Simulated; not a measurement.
# AlCu (Pm-3m): a soft mode frozen in, part 2 of 2

Which phase does AlCu (Pm-3m) fall into along its unstable mode, and how much energy does it gain?

DFT PBEsol, scalar-relativistic, plane waves, PAW.

So far, highest frequency on the path or at a solved wavevector (cm⁻¹): step 2 (the dispersion) 330. Also lowest frequency on the path (cm⁻¹): step 2 -49.2.

**5. Energy along the mode, all amplitudes (two of the runs are shown above)**

An imaginary frequency means negative curvature, so the energy should fall and then rise again as anharmonic terms take over.

Numbers from this step:

- depth at the lowest point sampled: 3.035 meV/atom
- largest atomic shift at that point: 0.14 Å

Table of energy from the parent by largest atomic shift:

| largest atomic shift (Å) | energy from the parent (meV/atom) |
| --- | --- |
| 0.000 | 0 |
| 0.040 | -0.312 |
| 0.080 | -1.32 |
| 0.140 | -3.04 |
| 0.220 | -1.43 |
| 0.320 | 16.9 |

Displacement at unit largest shift by atom:

| atom | x (Å) | y (Å) | z (Å) | size |
| --- | --- | --- | --- | --- |
| Al1 | 0.000 | -0.518 | -0.518 | 0.733 |
| Al2 | 0.000 | 0.518 | 0.518 | 0.733 |
| Cu3 | 0.000 | -0.707 | -0.707 | 1.000 |
| Cu4 | 0.000 | 0.707 | 0.707 | 1.000 |

The lowest of the steps tried is at 0.14 Å, 3.04 meV/atom below the parent; the bottom of the well need not coincide with a step.

**6. Relaxation from the frozen mode**

Starting from the lowest point found, all atoms and the cell are let go, so that strain and other modes of the same symmetry can join in.

input.yaml reads:

```yaml
crystal:
  lattice:
    - [-2.9551046821, 0.0, 0.0]
    - [0.0, -2.9551046821, -2.9551046821]
    - [0.0, -2.9551046821, 2.9551046821]
  atoms:
    - { symbol: Al, position: [0.0, 0.5245259865, 0.5] }
    - { symbol: Al, position: [0.0, 0.9754740135, 0.0] }
    - { symbol: Cu, position: [0.5, 0.0334996421, 0.5] }
    - { symbol: Cu, position: [0.5, 0.4665003579, 0.0] }
kpoints:
  mp_grid: { grid: [14, 10, 10] }
hamiltonian:
  xc: pbesol
scf:
  occupations: { method: methfessel_paxton, width: 0.15 }
output:
  forces: true
  stress: true
  eigenvalues: true
relax:
  adjacent_minimum: "off"
  f_tol: 0.002
  max_steps: 120
  cell: { stress_tol: 0.03 }
```

Started as:

```sh
$ dft run input.yaml --threads 4 --pin off --max-ram 7168MiB --backend cpu --events-out ev --progress --plain --runs-dir out
```

Numbers of over 12 decimals in the logs are rounded to 6 here.

What it wrote:

```text
[...]
Crystal: 4 atoms, lattice volume = 51.612 Å³
Basis set: ecut = 420 eV, 985 PW (Γ), exchange–correlation on 40×60×60 points (8 copies of the dense FFT grid, shifted against one another)
Bands: 27, of which v1, the nominal top of the filled ones, is band 22 counted from 1 (21 counted from 0)
Symmetry: 8 space group operations
[...]
k-points: 288 of 1400
[...]
SCF iter   1: F=—  HF=-14227.291585 eV  |F-HF|=—  |Δ(HF+E_count)|=         —  Δρ=1.74e-2  dr2=8.00e-2  ethr=1.77e-3  ⟨swp⟩=5.3  Hψ=32720  notcnv=0
[...]
SCF iter   7: F=-14227.275180 eV  HF=-14227.275180 eV  |F-HF|=8.17e-9  |Δ(HF+E_count)|=   3.40e-7  S|Δr|=    0.00e0  Δρ=3.51e-6  dr2=7.84e-9  ethr=2.27e-10  ⟨swp⟩=6.3  Hψ=33827  notcnv=0
SCF 1 converged in 7 iterations: F = -14227.275180 eV  dr2 = 7.84e-9
[...]
relax step   1: F+E_penalty+E_count = -14227.27517971 eV  Δ(F+E_penalty+E_count) = +0.000e0 eV  max|allowed force component| = 2.714e-2 eV/Å  Δτ_max = 0.0000 Å  P = +0.418 GPa  Ω = 51.612 Å³  (7 SCF iters, dr2 threshold 1.00e-7 eV, accepted)
Crystal: 4 atoms, lattice volume = 51.702 Å³
Basis set: ecut = 420 eV, 995 PW (Γ), exchange–correlation on 40×60×60 points (8 copies of the dense FFT grid, shifted against one another)
[...]
SCF iter   5: F=-14227.288578 eV  HF=-14227.288578 eV  |F-HF|=7.81e-8  |Δ(HF+E_count)|=   5.06e-7  S|Δr|=    0.00e0  Δρ=1.84e-5  dr2=1.91e-7  ethr=9.09e-10  ⟨swp⟩=3.1  Hψ=30371  notcnv=0
the search or the solves at the SCF's close seem to have found levels that the self-consistency loop had missed (the run counts 1). By its estimate they hold under 1e-12 electrons; where the run keeps them, the occupations were computed again with them
SCF 2 converged in 5 iterations: F = -14227.288578 eV  dr2 = 1.91e-7
relax step   2: F+E_penalty+E_count = -14227.28857817 eV  Δ(F+E_penalty+E_count) = -1.340e-2 eV  max|allowed force component| = 5.300e-2 eV/Å  Δτ_max = 0.0076 Å  P = +0.152 GPa  Ω = 51.702 Å³  energy of the carried Pulay correction = -4.104e-5 eV  (5 SCF iters, dr2 threshold 4.00e-7 eV, accepted)
Crystal: 4 atoms, lattice volume = 51.932 Å³
Basis set: ecut = 420 eV, 1015 PW (Γ), exchange–correlation on 40×60×60 points (8 copies of the dense FFT grid, shifted against one another)
[...]
SCF iter   6: F=-14227.344176 eV  HF=-14227.344177 eV  |F-HF|=1.90e-7  |Δ(HF+E_count)|=   1.59e-6  S|Δr|=    0.00e0  Δρ=2.74e-5  dr2=3.64e-7  ethr=9.09e-10  ⟨swp⟩=5.0  Hψ=41691  notcnv=0
SCF 3 converged in 6 iterations: F = -14227.344176 eV  dr2 = 3.64e-7
relax step   3: F+E_penalty+E_count = -14227.34417638 eV  Δ(F+E_penalty+E_count) = -5.560e-2 eV  max|allowed force component| = 1.140e-1 eV/Å  Δτ_max = 0.0280 Å  P = -0.425 GPa  Ω = 51.932 Å³  energy of the carried Pulay correction = -1.458e-4 eV  (6 SCF iters, dr2 threshold 4.00e-7 eV, accepted)
[... from here on, the SCF cycles and remarks between the steps are left out ...]
relax step   4: F+E_penalty+E_count = -14227.39610931 eV  Δ(F+E_penalty+E_count) = -5.193e-2 eV  max|allowed force component| = 4.046e-2 eV/Å  Δτ_max = 0.1047 Å  P = +1.601 GPa  Ω = 51.165 Å³  energy of the carried Pulay correction = +2.048e-4 eV  (8 SCF iters, dr2 threshold 4.00e-7 eV, accepted)
relax step   5: F+E_penalty+E_count = -14227.39757798 eV  Δ(F+E_penalty+E_count) = -1.469e-3 eV  max|allowed force component| = 1.539e-1 eV/Å  Δτ_max = 0.0122 Å  P = +0.536 GPa  Ω = 51.576 Å³  energy of the carried Pulay correction = +1.642e-5 eV  (6 SCF iters, dr2 threshold 4.00e-7 eV, accepted)
relax step   6: F+E_penalty+E_count = -14227.40953790 eV  Δ(F+E_penalty+E_count) = -1.196e-2 eV  max|allowed force component| = 1.393e-2 eV/Å  Δτ_max = 0.0214 Å  P = -0.114 GPa  Ω = 51.799 Å³  energy of the carried Pulay correction = -8.544e-5 eV  (7 SCF iters, dr2 threshold 4.00e-7 eV, accepted)
relax step   7: F+E_penalty+E_count = -14227.41002035 eV  Δ(F+E_penalty+E_count) = -4.825e-4 eV  max|allowed force component| = 2.003e-3 eV/Å  Δτ_max = 0.0056 Å  P = +0.135 GPa  Ω = 51.695 Å³  energy of the carried Pulay correction = -3.802e-5 eV  (5 SCF iters, dr2 threshold 3.89e-7 eV, accepted)
relax step   8: F+E_penalty+E_count = -14227.41005243 eV  Δ(F+E_penalty+E_count) = -3.208e-5 eV  max|allowed force component| = 2.854e-3 eV/Å  Δτ_max = 0.0010 Å  P = -0.006 GPa  Ω = 51.750 Å³  energy of the carried Pulay correction = -6.295e-5 eV  (5 SCF iters, dr2 threshold 1.37e-7 eV, accepted)
relax step   9: F+E_penalty+E_count = -14227.41005627 eV  Δ(F+E_penalty+E_count) = -3.840e-6 eV  max|allowed force component| = 2.718e-4 eV/Å  Δτ_max = 0.0006 Å  P = +0.002 GPa  Ω = 51.748 Å³  energy of the carried Pulay correction = -6.225e-5 eV  (6 SCF iters, dr2 threshold 5.09e-10 eV, accepted)
relax step  10: F+E_penalty+E_count = -14227.41155213 eV  Δ(F+E_penalty+E_count) = -1.496e-3 eV  max|allowed force component| = 6.806e-4 eV/Å  Δτ_max = 0.0000 Å  P = +0.065 GPa  Ω = 51.748 Å³  stress off target by 1.62e-1 GPa  SCF on the basis re-selected at this cell (its energy is not comparable with the rows above)  (7 SCF iters)
relax step  11: F+E_penalty+E_count = -14227.41156617 eV  Δ(F+E_penalty+E_count) = -1.404e-5 eV  max|allowed force component| = 2.998e-4 eV/Å  Δτ_max = 0.0004 Å  P = +0.009 GPa  Ω = 51.772 Å³  energy of the carried Pulay correction = -1.078e-5 eV  (4 SCF iters, dr2 threshold 6.53e-8 eV, accepted)
[...]
SCF iter   6: F=-14227.411575 eV  HF=-14227.411575 eV  |F-HF|=0.00e0  |Δ(HF+E_count)|=  7.64e-11  S|Δr|=    0.00e0  Δρ=1.17e-7  dr2=7.87e-12  ethr=1.00e-12  ⟨swp⟩=4.0  Hψ=35996  notcnv=0
SCF 12 converged in 6 iterations: F = -14227.411575 eV  dr2 = 7.87e-12
relax step  12: F+E_penalty+E_count = -14227.41157470 eV  Δ(F+E_penalty+E_count) = -8.530e-6 eV  max|allowed force component| = 3.100e-4 eV/Å  Δτ_max = 0.0000 Å  P = +0.009 GPa  Ω = 51.772 Å³  stress off target by 1.15e-2 GPa  SCF on the basis re-selected at this cell (its energy is not comparable with the rows above)  (6 SCF iters)
[...]
SCF converged after 6 iterations
[...]
Free energy (F): -14227.411575 eV
[...]
Internal energy: -14227.411973 eV  (E = F + TS)
E sigma→0 (E₀):  -14227.411674 eV
Entropy (-TS):   0.000399 eV (0.100 meV/atom)
Fermi energy:    13.443564 eV
[...]
--- Forces (eV/Å), atoms counted from 1 ---
  atom   1  Al     0.00000000    -0.00030997    -0.00030997
  atom   2  Al    -0.00000000     0.00030997     0.00030997
  atom   3  Cu     0.00000000     0.00017447     0.00017447
  atom   4  Cu    -0.00000000    -0.00017447    -0.00017447
  max |Σ_I F_I| component: 0.00e0 eV/Å
--- Stress (GPa, compression-positive) ---
        0.010321       0.000000       0.000000
        0.000000       0.008127      -0.003417
        0.000000      -0.003417       0.008127
  P = ⅓ Tr σ = 0.0089 GPa (0.089 kbar)
--- Band table (eV; the first three rows and the last of 288) ---
  k-point 0: bands = [... 18 lower, 9.7813, 9.8617, 10.1495, 11.4660, 12.9221, 16.7062, 17.0888, 18.7770, ... 1 higher]
  k-point 1: bands = [... 18 lower, 9.7830, 9.8575, 10.1543, 11.5770, 13.4502, 16.2321, 16.3778, 19.6475, ... 1 higher]
  k-point 2: bands = [... 18 lower, 9.7875, 9.8465, 10.2350, 11.6655, 14.7394, 15.3798, 15.3814, 20.8682, ... 1 higher]
  k-point 287: bands = [... 18 lower, 10.3918, 10.3918, 10.5769, 10.5769, 13.1463, 13.1463, 13.7804, 13.7804, ... 1 higher]
--- Relaxed structure (10 steps of the walk, 10 accepted, 2 SCFs on fresh bases) ---
  F+E_penalty+E_count = -14227.41157470 eV   max|allowed force component| = 3.100e-4 eV/Å   (the final SCF, on the basis selected at the relaxed cell)
  cell:  # Å, volume = 51.7724 Å³
    - [-2.728422, 0, 0]
    - [0, -3.145566, -3.145566]
    - [0, -3.016186, 3.016186]
  atoms:
    - { symbol: Al, position: [0, 0.552779, 0.5] }
    - { symbol: Al, position: [0, 0.947221, 0.0] }
    - { symbol: Cu, position: [0.5, 0.065963, 0.5] }
    - { symbol: Cu, position: [0.5, 0.434037, 0.0] }
```

Wall time 92 s (4 threads of Intel Xeon 6975P-C (Granite Rapids), shared host); peak memory 0.66 GiB.

Step by step:

| step | energy less that of the first step (eV) | largest force component (eV/Å) | pressure (GPa) | volume (Å³) |
| --- | --- | --- | --- | --- |
| 1 | 0.0000 | 0.0271 | 0.42 | 51.61 |
| 2 | -0.0134 | 0.0530 | 0.15 | 51.70 |
| 3 | -0.0690 | 0.1140 | -0.42 | 51.93 |
| 4 | -0.1209 | 0.0405 | 1.60 | 51.16 |
| 5 | -0.1224 | 0.1539 | 0.54 | 51.58 |
| 6 | -0.1344 | 0.0139 | -0.11 | 51.80 |
| 7 | -0.1348 | 0.0020 | 0.14 | 51.70 |
| 8 | -0.1349 | 0.0029 | -0.01 | 51.75 |
| 9 | -0.1349 | 0.0003 | 0.00 | 51.75 |
| 10* | -0.1364 | 0.0007 | 0.07 | 51.75 |
| 11 | -0.1364 | 0.0003 | 0.01 | 51.77 |
| 12* | -0.1364 | 0.0003 | 0.01 | 51.77 |

Relaxation steps marked * repeat the geometry before them on a plane-wave basis chosen anew for their cell, so energy and pressure can jump there.

The run keeps the 8 symmetry operations that it works with, so distortions that break them were not tested.

| cell as run | before | after | change |
| --- | --- | --- | --- |
| a (Å) | 2.955 | 2.728 | -7.7 % |
| b (Å) | 4.179 | 4.449 | +6.4 % |
| c (Å) | 4.179 | 4.266 | +2.1 % |
| volume (Å³/atom) | 12.90 | 12.94 | +0.3 % |

The atoms that moved most (Å, as changes of fractional coordinates times the final cell):

| atom | dx | dy | dz | length |
| --- | --- | --- | --- | --- |
| Cu3 | 0.000 | -0.102 | -0.102 | 0.144 |
| Cu4 | 0.000 | 0.102 | 0.102 | 0.144 |
| Al2 | 0.000 | 0.089 | 0.089 | 0.126 |
| Al1 | 0.000 | -0.089 | -0.089 | 0.126 |

The relaxed structure:

```xyz
4
Lattice="-2.7284 0.0000 0.0000 0.0000 -3.1456 -3.1456 0.0000 -3.0162 3.0162" Properties=species:S:1:pos:R:3 pbc="T T T"
Al    0.0000   -3.2469   -0.2307
Al    0.0000   -2.9795   -2.9795
Cu   -1.3642   -1.7156    1.3006
Cu   -1.3642   -1.3653   -1.3653
```

Numbers from this step:

```yaml
pressure: 0.008858 GPa
volume_per_atom: 12.94 Å³
```

The distorted start has space group Pmma; the relaxation ends in Pmma.

**7. Modes of the new phase, k-mesh 14×10×10**

A relaxed structure may still be a saddle point, so its zone-centre modes are computed. No field response is asked, since the mesh shows no gap.

input.yaml, the sections that differ from step 6:

```yaml
crystal:
  lattice:
    - [-2.7284219782, 0.0, 0.0]
    - [0.0, -3.1455657018, -3.1455657018]
    - [0.0, -3.0161856234, 3.0161856234]
  atoms:
    - { symbol: Al, position: [0.0, 0.5527791539, 0.5] }
    - { symbol: Al, position: [0.0, 0.9472208461, 0.0] }
    - { symbol: Cu, position: [0.5, 0.0659628652, 0.5] }
    - { symbol: Cu, position: [0.5, 0.4340371348, 0.0] }
output:
  eigenvalues: true
phonons:
  method: dfpt
# kpoints, hamiltonian, scf: as in step 6
# relax: removed
```

What it wrote:

```text
zone centre: on kpoints.mp_grid the ground state, and the responses unless they are solved on pairs of k-points, stand on 416 of the mesh's 1400 k-points, reduced under 2 symmetry operations, with k and −k counted as one. Each operation leaves every solved displacement unchanged or reverses it
[...]
Crystal: 4 atoms, lattice volume = 51.772 Å³
Basis set: ecut = 420 eV, 1025 PW (Γ), exchange–correlation on 40×60×60 points (8 copies of the dense FFT grid, shifted against one another)
Bands: 27, of which v1, the nominal top of the filled ones, is band 22 counted from 1 (21 counted from 0)
Symmetry: 8 space group operations
k-points: 416 of 1400 (irreducible under 2 space group operations, time reversal used)
[...]
SCF iter   1: F=—  HF=-14227.425672 eV  |F-HF|=—  |Δ(HF+E_count)|=         —  Δρ=1.59e-2  dr2=6.93e-2  ethr=1.77e-3  ⟨swp⟩=5.3  Hψ=47583  notcnv=0
[...]
SCF iter   9: F=-14227.411575 eV  HF=-14227.411575 eV  |F-HF|=0.00e0  |Δ(HF+E_count)|=  1.51e-10  S|Δr|=    0.00e0  Δρ=1.34e-7  dr2=6.94e-12  ethr=1.00e-12  ⟨swp⟩=6.0  Hψ=59756  notcnv=0
SCF 1 converged in 9 iterations: F = -14227.411575 eV  dr2 = 6.94e-12
[...]
DFPT response loops at Γ: preconditioner auto → Kerker (q_TF=auto, 2.655 Å⁻¹) (partly filled bands, converged f_vac=0.000); β = 1.00, the filter's whole step (`scf.mixing.beta` (0.50) is not read by the response loops under this deck's `scf.mixing.preconditioner`; to damp them name `kerker` or `kerker_dos`, under which they read `scf.mixing.beta`, and type it under 1.00, their step now; both keys bind the ground state too); Broyden in place of MSR1
SCF converged after 9 iterations
[...]
Free energy (F): -14227.411575 eV
[...]
Internal energy: -14227.411973 eV  (E = F + TS)
E sigma→0 (E₀):  -14227.411674 eV
Entropy (-TS):   0.000399 eV (0.100 meV/atom)
Fermi energy:    13.443565 eV
[...]
--- Band table (eV; the first three rows and the last of 416) ---
  k-point 0: bands = [... 18 lower, 9.7814, 9.8617, 10.1495, 11.4660, 12.9221, 16.7062, 17.0888, 18.7770, ... 1 higher]
  k-point 1: bands = [... 18 lower, 9.7830, 9.8575, 10.1543, 11.5770, 13.4502, 16.2321, 16.3778, 19.6475, ... 1 higher]
  k-point 2: bands = [... 18 lower, 9.7875, 9.8465, 10.2350, 11.6655, 14.7394, 15.3798, 15.3814, 20.8682, ... 1 higher]
  k-point 415: bands = [... 18 lower, 10.3918, 10.3918, 10.5769, 10.5769, 13.1463, 13.1463, 13.7804, 13.7804, ... 1 higher]
--- Phonons (Γ-DFPT): 4 representative perturbations + reference, on 416 of 1400 k-points (Σ response iterations 15) ---
  k mesh reduced under 2 symmetry operations, with k and −k counted as one. Each operation leaves every solved displacement unchanged or reverses it
  ASR residual: 6.546e-5 → 0.000e0 eV/Å²; symmetrization residual: 3.136e-6 eV/Å²
  ASR residual per site (eV/Å²): 6.55e-5 6.55e-5 1.09e-5 1.09e-5
  Γ frequencies (cm⁻¹): 0.00 0.00 0.00 112.08 125.61 134.19 198.34 222.26 241.79 252.65 314.21 326.66
  non-analytic LO–TO correction: not included (Born effective charges unavailable; polar crystals: no LO–TO splitting at Γ)
```

Wall time 82 s (4 threads); peak memory 2 GiB.

This step gave:

```yaml
sum_rule_residual_before_enforcement: 6.55e-5 eV/Å²
point_group: mmm
highest_optical_mode_at_the_zone_centre_no_lo_to_term: 326.7 cm⁻¹
lowest_optical_zone_centre_mode: 112.1 cm⁻¹
```

Patterns of degenerate modes are one choice out of their space. Modes at Γ, with each element's share of the kinetic energy:

| mode | frequency (cm⁻¹) | symmetry | Al % | Cu % |
| --- | --- | --- | --- | --- |
| 1 | 0.0 | acoustic | 30 | 70 |
| 2 | 0.0 | acoustic | 30 | 70 |
| 3 | 0.0 | acoustic | 30 | 70 |
| 4 | 112.1 | B2g | 17 | 83 |
| 5 | 125.6 | Ag | 13 | 87 |
| 6 | 134.2 | B3g | 0 | 100 |
| 7 | 198.3 | B3g | 100 | 0 |
| 8 | 222.3 | B2u | 70 | 30 |
| 9 | 241.8 | B3u | 70 | 30 |
| 10 | 252.7 | B1u | 70 | 30 |
| 11 | 314.2 | Ag | 87 | 13 |
| 12 | 326.7 | B2g | 83 | 17 |

Displacements in mode 4 (112.1 cm⁻¹), the largest set to 1:
```
Al1  0.00  0.68 -0.68
Al2  0.00 -0.68  0.68
Cu3  0.00 -1.00  1.00
Cu4  0.00  1.00 -1.00
```

Displacements in mode 8 (222.3 cm⁻¹), the largest set to 1:
```
Al1  1.00  0.00  0.00
Al2  1.00  0.00  0.00
Cu3 -0.42  0.00  0.00
Cu4 -0.42  0.00  0.00
```

Before it was imposed, the acoustic sum rule was missed by 6.5e-5 eV/Å². Small misses are needed for a sound result but don't prove that mesh and cutoff are converged. The lowest optical mode is real, 112 cm⁻¹.

**8. What came out**

| Item | Value |
| --- | --- |
| unstable mode of the parent | q = (0, -0.5, -0.5), 49i cm⁻¹ |
| depth at the lowest point sampled | 3.04 meV/atom |
| largest atomic shift at that point | 0.14 Å |
| space group reached (within 0.01 Å) | Pmma |
| energy gained over the parent (first relaxation, on the mesh of the frozen mode) | 37.2 meV/atom |
| volume per atom, phase reached | 12.9 Å³ |
| lowest optical zone-centre mode, phase reached | 112 cm⁻¹ |
| highest optical mode at the zone centre (no LO-TO term), phase reached | 327 cm⁻¹ |

What this shows: Along this mode the structure falls into Pmma, 37.2 meV/atom below the parent. At the parent's cell the well is 3.035 meV/atom deep on the steps tried, with its lowest point at a shift of 0.14 Å. Relaxing atoms and cell changes the gain by +34.19 meV/atom against the lowest step (energies at zero smearing). Most of the total comes from this relaxation. The new phase has no imaginary mode at the zone centre of its cell; other wavevectors were not checked. Of the 3 patterns followed to their end from this parent, this one reaches the lowest energy. Each path keeps the symmetry of its pattern, so a lower phase may lie along a pattern not tried. With no gap, or one that is small against the smearing, the frequencies hang on the k mesh and the smearing, most of all near Kohn anomalies. A phonon run warned that its eigensolver left some bands unconverged in a pass.

[Logs are printed without paths, hosts, clocks, repeated set-up lines and the standing remarks that a program may print on its own settings, such as how far it seeks lower states.]

[Hosts, paths, dates, database ids (printed as entryN), source tags and the programs' standing remarks are cut or masked in the printed files.]
